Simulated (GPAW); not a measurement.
# A resonance of the Rh L₃ edge of Rh (Rhodium, Fm-3m) against bond length

The cell was scaled uniformly, with the atoms at fixed fractional places, and the Rh L₃ spectrum of atom 1 (12 Rh at 2.68 Å (cuboctahedral, site symmetry m-3m) at V × 1) was computed each time (GPAW, PBE, excited-electron core hole (neutral cell), 13-atom cell with 6.0 Å between holes, 5×5×5 k points, dipole transitions, Gaussian full width 2.13 eV up to 4 eV, rising linearly to 3.5 eV at 25 eV). One of the maxima over 12 eV that can be followed through the series is drawn at random; its energy counts from each run's own zero, the lowest empty level, and is refined by a parabola through three grid points.

| volume | nearest distance R (Å) | maximum (eV) |
| --- | --- | --- |
| V × 0.94 | 2.629 | 15.79 |
| V × 0.97 | 2.657 | ? |
| V × 1 | 2.684 | 15.31 |
| V × 1.09 | 2.762 | 14.52 |

The database entry behind the starting cell differs from later determinations by our own check (an axis about 0.2 % short against later determinations), so it need not match the best structure at ambient conditions.

A scattering resonance should follow E = a + b/R². Fit this to the given rows and predict the maximum at V × 0.97.

With x = 1/R²: 0.14468, 0.13881 and 0.13108 Å⁻², mean 0.13819; the mean of E is 15.207 eV. Σ(x − x̄)(E − Ē) = 0.008732 and Σ(x − x̄)² = 9.306e-05, so b = 93.8 eV Å² and a = 15.207 − 93.8 × 0.13819 = 2.24 eV. The line passes the given rows within 0.05 eV. At R = 2.657 Å, x = 0.14165 and E = 15.53 eV. The run gives 15.56 eV: the interpolation misses by -0.03 eV, against a total move of 1.27 eV over the series. The offset a shouldn't be read as the rule's energy origin: the zero itself moves with volume. Over so small a range of R any smooth trend fits this form. Only the L₃ part is meant: spin–orbit coupling of the core level isn't computed and the L₂ copy isn't added. The script folds with a Gaussian, whereas the core hole's own line is a Lorentzian, so the onset is too steep and the first peak too high.

Measured cost of this study's runs, whether or not they are used above (GPAW, PBE, Rh, cutoff 430 eV), all on 4 MPI ranks of Intel Xeon Platinum 8488C (Sapphire Rapids), shared host:

| run | atoms | k-mesh | spectrum's k-mesh | empty bands | core hole | wall time |
| --- | --- | --- | --- | --- | --- | --- |
| SCF | 1 | 11×11×11 | – | – | – | 5 s |
| core-level spectrum | 13 | 5×5×5 | 5×5×5 | 174 | XCH | 3.3 min |
| core-level spectrum | 13 | 5×5×5 | 5×5×5 | 167 | XCH | 3.2 min |
| core-level spectrum | 13 | 5×5×5 | 5×5×5 | 170 | XCH | 3.2 min |
| core-level spectrum | 13 | 5×5×5 | 5×5×5 | 183 | XCH | 3.5 min |

[Hosts, paths, dates, database ids (printed as entryN), source tags and the programs' standing remarks are cut or masked in the printed files.]

[Lists of maxima count a maximum above −3 eV only where it reaches 4 % of the highest in the window and stands out from its surroundings by 2 % of it (1.5 % where it reaches 55 %); shoulders and weaker maxima are passed over, and of the rest the first, up to two pre-edge ones and the few strongest are named.]
